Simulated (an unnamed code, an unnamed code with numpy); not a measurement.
# Band extrema and thermoelectric coefficients of AgBr

Aim: where do the bands of AgBr have their extrema, how heavy are electrons and holes, and what Seebeck coefficient follows?

Main program and level: unnamed code; DFT LDA, scalar-relativistic, plane waves, norm-conserving pseudopotentials.

Most raw output is cut from this account.

The database entry behind the starting cell differs from later determinations by our own check (about 0.6 % short of the room-temperature cell), so it need not match the best structure at ambient conditions.

## Step 1: The structure

The structure is cubic, space group Fm-3m (No. 225). Conventional cell: a = 5.740 Å, b = 5.740 Å, c = 5.740 Å, α = 90.00°, β = 90.00°, γ = 90.00°. Ag has 6 Br at 2.87 Å nearest. Nearest to Br lie 6 Ag at 2.87 Å. Farther neighbours and most contacts between anions are not listed.

## Step 2: A first look on a coarse mesh

A coarse mesh with broad smearing shows cheaply whether there is a gap and how far the cell is from rest. The later settings follow from it.

File input.yaml:

```yaml
crystal:
  lattice:
    - [0.0, 2.87015, 2.87015]
    - [2.87015, 0.0, 2.87015]
    - [2.87015, 2.87015, 0.0]
  atoms:
    - { symbol: Ag, position: [0.0, 0.0, 0.0] }
    - { symbol: Br, position: [0.5, 0.5, 0.5] }
kpoints:
  mp_grid: { grid: [6, 6, 6] }
hamiltonian:
  xc: lda
  pseudopotentials: { kind: nc }
scf:
  occupations: { method: gaussian, width: 0.1 }
output:
  forces: true
  stress: true
  eigenvalues: true
```

Command:

```
$ dft run input.yaml --threads 4 --pin off --max-ram 9216MiB --backend cpu --events-out ev --progress --plain --runs-dir out
```

Run time: 4.5 s. Hardware: 4 threads of Intel Xeon at 2.50GHz (Skylake/Cascade Lake), shared host; peak memory 0.38 GiB; 5.4 s of CPU time.

Numbers from this step:

| Quantity | Value |
| --- | --- |
| free energy | -4647.2930 eV |
| pressure | -4.207 GPa |
| energy per atom | -2323.6465 eV |
| volume per atom | 23.64 Å³/atom |
| VBM k | 0, 0, -0.5 |
| CBM k | 0, 0, 0 |
| gap on the ground-state mesh | 0.3745 eV |
| direct gap on the ground-state mesh | 2.306 eV |

The cell starts stretched (-4.2 GPa), and the mesh shows a gap of 0.37 eV.

## Step 3: Relaxation

Band edges move by tens of meV for each per cent of volume, so cell and ions are relaxed before anything is read from the bands.

input.yaml, the sections that differ from step 2:

```yaml
kpoints:
  mp_grid: { grid: [10, 10, 10] }
scf:
  occupations: { method: gaussian, width: 0.02 }
relax:
  adjacent_minimum: "off"
  f_tol: 0.005
  max_steps: 80
  cell: { stress_tol: 0.05 }
# crystal, hamiltonian, output: as in step 2
```

It took 41 s on 4 threads; peak memory 0.5 GiB.

Step by step:

```csv
step,energy less that of the first step (eV),largest force component (eV/Å),pressure (GPa),volume (Å³)
1,0.0000,0.0000,-4.23,47.29
2,-0.0457,0.0000,2.18,42.17
3,-0.0541,0.0000,-0.36,43.78
4,-0.0545,0.0000,-0.02,43.54
5*,-0.0544,0.0000,-0.04,43.54
```

Relaxation steps marked * repeat the geometry before them on a plane-wave basis chosen anew for their cell, so energy and pressure can jump there.

The run keeps the 48 symmetry operations that it works with, so distortions that break them were not tested.

```csv
"conventional cell, symmetrised",before,after,change
a (Å),5.740,5.585,-2.7 %
b (Å),5.740,5.585,-2.7 %
c (Å),5.740,5.585,-2.7 %
volume (Å³/atom),23.64,21.77,-7.9 %
```

Final coordinates:

```cif
data_structure
_symmetry_space_group_name_H-M 'P 1'
_symmetry_Int_Tables_number 1
_cell_length_a 3.9488
_cell_length_b 3.9488
_cell_length_c 3.9488
_cell_angle_alpha 60.000
_cell_angle_beta 60.000
_cell_angle_gamma 60.000
_cell_volume 43.54
loop_
_atom_site_label
_atom_site_type_symbol
_atom_site_fract_x
_atom_site_fract_y
_atom_site_fract_z
_atom_site_occupancy
Ag1 Ag 0.00000 0.00000 0.00000 1
Br2 Br 0.50000 0.50000 0.50000 1
```

This step gave:

| Property | Result |
| --- | --- |
| free energy | -4647.3492 eV |
| pressure | -0.03643 GPa |
| energy per atom | -2323.6746 eV |
| volume per atom | 21.77 Å³/atom |
| gap on the ground-state mesh | 0.3802 eV |
| direct gap on the ground-state mesh | 2.621 eV |

The relaxation ends with a pressure of -0.04 GPa.

## Step 4: Tight relaxation

The runs that follow take small differences, which need a base closer to rest than an ordinary relaxation gives.

input.yaml, the sections that differ from step 3:

```yaml
crystal:
  lattice:
    - [0.0, 2.7922559876, 2.7922559876]
    - [2.7922559876, 0.0, 2.7922559876]
    - [2.7922559876, 2.7922559876, 0.0]
  atoms:
    - { symbol: Ag, position: [0.0, 0.0, 0.0] }
    - { symbol: Br, position: [0.5, 0.5, 0.5] }
scf:
  occupations: { method: fixed }
relax:
  adjacent_minimum: "off"
  f_tol: 0.001
  max_steps: 60
  cell: { stress_tol: 0.01 }
# kpoints, hamiltonian, output: as in step 3
```

Run time: 37 s. Hardware: 4 threads; peak memory 0.48 GiB.

Little changed from the start: no atom moved by 0.005 Å and no cell edge by 0.1 %.

This step gave:

```
pressure                            : -3.12e-4 GPa
volume per atom                     : 21.76 Å³/atom
gap on the ground-state mesh        : 0.3803 eV
direct gap on the ground-state mesh : 2.623 eV
```

## Step 5: Bands over the whole zone

Transport needs the bands over the whole zone. They are solved at fixed density on 16×16×16 points, with empty bands.

File input.yaml:

```yaml
crystal:
  lattice:
    - [0.0, 2.7917255446, 2.7917255446]
    - [2.7917255446, 0.0, 2.7917255446]
    - [2.7917255446, 2.7917255446, 0.0]
  atoms:
    - { symbol: Ag, position: [0.0, 0.0, 0.0] }
    - { symbol: Br, position: [0.5, 0.5, 0.5] }
kpoints:
  mp_grid: { grid: [10, 10, 10] }
  band_path:
    path:
      - [[0.0, 0.0, 0.0], [0.5, 0.0, 0.5], [0.625, 0.25, 0.625]]
      - [[0.375, 0.375, 0.75], [0.0, 0.0, 0.0], [0.5, 0.5, 0.5], [0.5, 0.25, 0.75], [0.5, 0.0, 0.5]]
    npoints: 8
hamiltonian:
  xc: lda
  pseudopotentials: { kind: nc }
scf:
  occupations: { method: gaussian, width: 0.01 }
  n_extra_bands: 8
output:
  eigenvalues: true
  boltztrap: { nscf_kmesh: [16, 16, 16] }
checkpoint:
  read: start.run
  write: ck
  compress: false
  write_wavefunctions: false
  write_every: 100000
```

The job ended after 23 s (4 threads; peak memory 0.55 GiB; 44 s of CPU time).

Electronic bands along the path, in eV, zero at the Fermi level of the run; v1 is the highest filled band, c1 the lowest empty one:

```csv
point,v4,v3,v2,v1,c1,c2
Γ,-3.44,-2.43,-2.43,-2.43,0.19,9.65
halfway,-3.34,-2.34,-2.34,-2.12,3.05,6.29
X,-3.24,-2.92,-2.92,-2.76,0.97,6.61
halfway,-2.94,-2.87,-2.62,-2.52,1.44,6.63
U,-2.99,-2.73,-2.52,-1.63,2.49,6.47
jump to K,-2.99,-2.73,-2.52,-1.63,2.49,6.47
halfway,-3.14,-2.58,-2.25,-0.44,3.56,6.09
Γ,-3.44,-2.43,-2.43,-2.43,0.19,9.65
halfway,-3.25,-2.87,-1.10,-1.10,2.55,6.79
L,-3.05,-2.66,-0.19,-0.19,3.07,6.23
halfway,-3.04,-2.73,-1.59,-0.95,4.21,4.74
W,-2.88,-2.83,-2.83,-2.05,3.54,6.75
halfway,-2.92,-2.90,-2.87,-2.29,1.96,6.72
X,-3.24,-2.92,-2.92,-2.76,0.97,6.61
```

On this path the gap is indirect, 0.38 eV, with the valence top at L and the conduction bottom at Γ. The least direct gap is 2.62 eV.

## Step 6: Effective masses

The curvature is taken from levels at small steps around each extremum, in 13 directions and at two step lengths.

input.yaml, the sections that differ from step 5:

```yaml
kpoints:
  mp_grid: { grid: [10, 10, 10] }
output:
  eigenvalues: true
  eigenstates:
    kpoints:
      - [0.0, 0.0, 0.0]
      - [0.0, 0.003554535, 0.003554535]
      - [0.003554535, 0.0, 0.003554535]
      - [0.003554535, 0.003554535, 0.0]
      - [0.002513436, 0.002513436, 0.005026872]
      - [-0.002513436, 0.002513436, 0.0]
      - [0.002513436, 0.005026872, 0.002513436]
      - [-0.002513436, 0.0, 0.002513436]
      [... 151 more points cut here ...]
# crystal, hamiltonian, scf, checkpoint: as in step 5
```

Wall time 16 s (4 threads); peak memory 0.57 GiB.

This step gave:

* gap: 0.3803 eV
* least direct gap at the extrema: 2.623 eV

Principal masses from central differences at 0.008 and 0.03 1/Å; none where several bands meet, where no mass tensor could be fitted or where the gap at the point is too small for a parabola. Band extrema:

```csv
band,point,k1,k2,k3,valleys in the zone,degeneracy,E - E_VBM (eV),direct gap there (eV),m1 (m_e),m2 (m_e),m3 (m_e),DOS mass of one valley (m_e),conductivity mass (m_e),non-parabolicity (1/eV)
conduction,Γ,0,0,0,1,1,0.3803,2.623,0.174,0.174,0.174,0.174,0.174,-
conduction,X,0,-0.5,-0.5,3,1,1.158,3.731,0.288,0.288,0.456,0.336,0.328,-
valence,L,0,0,-0.5,4,2,0,3.26,-,-,-,-,-,-
```

Cartesian directions of the cell. Directional masses, by row:

```csv
band,point,branch from the edge,offset from the edge (eV),m along 100 (m_e),m along 010 (m_e),m along 001 (m_e),m along 110 (m_e),m along 101 (m_e),m along 011 (m_e),m along 111 (m_e)
conduction,Γ,1,0,0.174,0.174,0.174,0.174,0.174,0.174,0.174
conduction,X,1,0,0.456,0.288,0.288,0.353,0.353,0.288,0.328
valence,L,1,0,3.67,3.67,3.67,0.85,0.759,0.759,0.505
valence,L,2,0,0.24,0.24,0.24,0.443,0.242,0.242,0.319
```

The band alignment (eV, zero at the valence-band maximum):

|  | energy (eV) |
| --- | --- |
| conduction Γ | 0.38 |
| conduction X | 1.16 |
| valence L | 0.00 |
| valence L | 0.00 |

The refined gap is 0.380 eV, within a few meV of the value on the ground-state mesh.

## Step 7: Transport from the interpolated bands

The bands are interpolated by star functions and summed on a fine mesh. With rigid bands and one relaxation time τ, the Seebeck coefficient is free of τ and the conductivities scale with it.

This step: DFT LDA, scalar-relativistic, plane waves, norm-conserving pseudopotentials (unnamed code with numpy post-processing).

Numbers from this step:

```yaml
hole_density_of_states_mass_at_300_k: 4.06 m_e, all valleys
electron_density_of_states_mass_at_300_k: 0.188 m_e, all valleys; rough where light
gap_used: 0.3803 eV
```

Rigid bands, constant relaxation time; rows that the mesh does not resolve are left out; x, y and z agree. Transport, by row, the first 40 of 46 rows:

```csv
T (K),"doping (cm^-3, + holes)",mu - E_VBM (eV),S x (uV/K),sigma/tau x (1/(Ω m s)),kappa_e/tau x (W/(m K s)),S² sigma/tau x (W/(m K² s)),"R_H, B along z (cm³/C)",Lorenz number (1e-8 V²/K²),conductivity mass (m_e),minority/majority carriers,mean S with tau ~ 1/DOS (uV/K)
300,-1.00e21,1.451,-21.7,9.08e19,6.59e14,4.27e10,-0.00618,2.42,0.31,8.60e-26,-9
300,-3.00e20,1.136,-20.3,3.30e19,2.54e14,1.36e10,-0.0206,2.56,0.256,5.70e-20,24.1
300,-1.00e20,0.7838,-26.5,1.31e19,9.53e13,9.22e9,-0.0623,2.43,0.215,1.40e-13,-16
300,-3.00e19,0.5666,-55.2,4.46e18,3.06e13,1.36e10,-0.208,2.29,0.19,2.10e-9,-36.6
300,-3.00e18,0.4036,-190.7,4.59e17,2.66e12,1.67e10,-2.08,1.93,0.184,1.10e-5,-154.4
300,-1.00e18,0.3664,-278.9,1.53e17,8.59e11,1.19e10,-6.2,1.87,0.184,1.40e-4,-237.4
300,-1.00e17,0.3033,-462.8,1.57e16,1.67e11,3.36e9,-60.1,3.56,0.183,0.016,-428.3
300,1.00e17,0.1967,815.8,6.02e15,2.50e11,4.01e9,41,13.8,0.476,0.016,-529.7
300,1.00e18,0.1376,691.2,5.67e16,3.33e11,2.71e10,5.28,1.95,0.497,1.70e-4,553.9
300,3.00e18,0.1091,597.3,1.70e17,9.36e11,6.06e10,1.76,1.84,0.497,1.90e-5,531.2
300,1.00e19,0.0777,493.9,5.66e17,3.10e12,1.38e11,0.529,1.82,0.498,1.70e-6,436.7
300,3.00e19,0.0487,399.9,1.70e18,9.30e12,2.71e11,0.176,1.83,0.499,1.80e-7,344.5
300,1.00e20,0.0152,298.6,5.62e18,3.12e13,5.01e11,0.0526,1.85,0.502,1.50e-8,246.3
300,3.00e20,-0.0196,210.5,1.66e19,9.47e13,7.35e11,0.0173,1.9,0.51,1.30e-9,163.7
300,1.00e21,-0.0715,126.5,5.29e19,3.18e14,8.48e11,0.00498,2,0.532,5.20e-11,92.9
600,-1.00e21,1.445,-40.2,9.03e19,1.30e15,1.46e11,-0.00619,2.4,0.312,4.90e-13,-13.3
600,-3.00e20,1.116,-40.8,3.29e19,5.27e14,5.48e10,-0.0207,2.67,0.257,9.60e-10,22.5
600,-1.00e20,0.7771,-51.4,1.30e19,1.83e14,3.43e10,-0.0623,2.34,0.217,2.00e-6,-27.8
600,-3.00e19,0.5549,-102.5,4.36e18,5.58e13,4.59e10,-0.208,2.13,0.194,4.90e-4,-69.7
600,-1.00e19,0.4415,-170,1.52e18,2.29e13,4.40e10,-0.61,2.51,0.188,0.013,-136.1
600,-3.00e18,0.367,-201.1,5.66e17,2.59e13,2.29e10,-1.55,7.64,-,0.16,-216.3
600,-1.00e18,0.334,-139.6,3.66e17,3.67e13,7.14e9,-2.07,16.7,-,0.51,-260.1
600,-1.00e17,0.3178,-63.7,3.10e17,4.29e13,1.26e9,-2.08,23,-,0.94,-282.5
600,1.00e17,0.3142,-42,3.02e17,4.42e13,5.31e8,-2.04,24.4,-,0.94,-287.4
600,1.00e18,0.2986,70.2,2.77e17,4.84e13,1.36e9,-1.67,29.1,-,0.52,-308.5
600,3.00e18,0.2701,303.6,2.90e17,4.73e13,2.67e10,-0.513,27.2,-,0.18,-342.9
600,1.00e19,0.2166,510.7,5.72e17,2.85e13,1.49e11,0.323,8.3,0.505,0.023,-337.9
600,3.00e19,0.1604,476.7,1.58e18,2.36e13,3.60e11,0.158,2.48,0.535,0.0027,-34.9
600,1.00e20,0.0967,381.4,5.22e18,5.32e13,7.59e11,0.0494,1.7,0.54,2.40e-4,268.2
600,3.00e20,0.0354,289.2,1.55e19,1.53e14,1.30e12,0.0164,1.64,0.544,2.40e-5,247.7
600,1.00e21,-0.0427,190.9,5.07e19,5.12e14,1.85e12,0.00482,1.68,0.556,1.60e-6,167
900,-3.00e20,1.09,-63.8,3.25e19,8.10e14,1.32e11,-0.0208,2.77,0.26,3.30e-6,15.3
900,-1.00e20,0.765,-77.7,1.28e19,2.73e14,7.74e10,-0.0624,2.37,0.22,6.60e-4,-41.3
900,-3.00e19,0.5393,-126.7,4.46e18,1.29e14,7.17e10,-0.194,3.22,-,0.039,-98.1
900,-1.00e19,0.4399,-110.5,2.30e18,1.79e14,2.81e10,-0.346,8.66,-,0.3,-150.3
900,-3.00e18,0.4022,-52.6,1.83e18,2.26e14,5.05e9,-0.376,13.7,-,0.7,-175.9
900,-1.00e18,0.3919,-27.2,1.74e18,2.39e14,1.28e9,-0.37,15.3,-,0.89,-183.5
900,-1.00e17,0.3873,-14.6,1.70e18,2.45e14,3.61e8,-0.364,16,-,0.99,-186.8
900,1.00e17,0.3863,-11.7,1.70e18,2.47e14,2.31e8,-0.363,16.2,-,0.99,-187.6
900,1.00e18,0.3818,1.7,1.66e18,2.52e14,4710000,-0.356,16.8,-,0.89,-190.9
```

Mean of the diagonal. The Seebeck coefficient by p-type doping:

```csv
p-type doping (cm^-3),300 K (μV/K),600 K (μV/K),900 K (μV/K)
1.0e17,816,-42,-11.7
1.0e18,691,70.2,1.7
3.0e18,597,304,33.2
1.0e19,494,511,149
3.0e19,400,477,350
1.0e20,299,381,400
3.0e20,210,289,327
1.0e21,126,191,227
```

The density of states by energy, zero at the valence-band maximum; read off at these points:

energy (eV), density of states (states/eV/cell) and a bar:
```
    -1.50       1.60 ###########################
    -1.42       1.78 ##############################
    -1.40       1.52 ##########################
    -1.30       1.48 #########################
    -1.28       1.64 ############################
    -1.20       1.58 ###########################
    -1.12       1.61 ###########################
    -1.10       1.36 #######################
    -1.04       1.51 ##########################
    -1.00       1.44 ########################
    -0.90       1.45 ########################
    -0.80       1.38 #######################
    -0.70       1.43 ########################
    -0.60       1.37 #######################
    -0.50       1.24 #####################
    -0.40       1.22 #####################
    -0.30       1.23 #####################
    -0.20       1.23 #####################
    -0.10       1.23 #####################
     0.00       0.03 
     0.10       0.00 
     0.20       0.00 
     0.30       0.00 
     0.40       0.00 
     0.50       0.01 
     0.60       0.02 
     0.70       0.01 
     0.80       0.02 
     0.90       0.03 
     1.00       0.03 
     1.10       0.03 
     1.20       0.06 #
     1.30       0.11 ##
     1.40       0.14 ##
     1.50       0.15 ###
     1.60       0.17 ###
     1.70       0.20 ###
     1.80       0.22 ####
```

The hot, lightly doped rows show conduction by both carriers. Its onset is set by the gap, which a semilocal level does not get right.

Settings: bands on 16×16×16 points, 940 star functions (5 a point), sums on 99×99×99; no shift of the gap.

The thermal density-of-states mass of electrons, 0.19 mₑ, agrees with 0.17 mₑ from the curvature and the valley count.

## Step 8: Results

```
gap                                                      : 0.380 eV, indirect
valence-band maximum                                     : L
conduction-band minimum                                  : Γ
electron masses (mₑ)                                     : 0.174, 0.174, 0.174
hole valleys                                             : 4
hole masses along [100], from the top branch down (mₑ)   : 3.67, 0.24
hole masses along [111], from the top branch down (mₑ)   : 0.505, 0.319
Seebeck coefficient at 300 K, p-type 1e19 cm⁻³ (x, y, z) : 494, 494, 494 µV/K
```

What this shows: AgBr has an indirect gap of 0.38 eV at this level, from L to Γ, with conductivity masses of 0.17 mₑ (from the curvature) for electrons and 0.50 mₑ (thermal average) for holes. The conduction valley is nearly isotropic. The valence top is 2-fold degenerate, so holes have several branches whose masses depend on direction. At 1e20 cm⁻³ and 300 K the power factor over τ is larger for holes, by a factor of 54; equal relaxation times are assumed, which favours heavy bands. At low doping and high temperature, carriers excited across this gap cut the Seebeck coefficient and raise the Lorenz number. Semilocal functionals usually give gaps that are too small, and light masses that are too light along with them. Spin–orbit coupling is left out, which can shift and split bands of the heavier elements.

[Launcher and loader lines and one remark on files are left out of these logs.]

[Logs are printed without paths, hosts, clocks, repeated set-up lines and the standing remarks that a program may print on its own settings, such as how far it seeks lower states.]

[Hosts, paths, dates, database ids (printed as entryN), source tags and the programs' standing remarks are cut or masked in the printed files.]
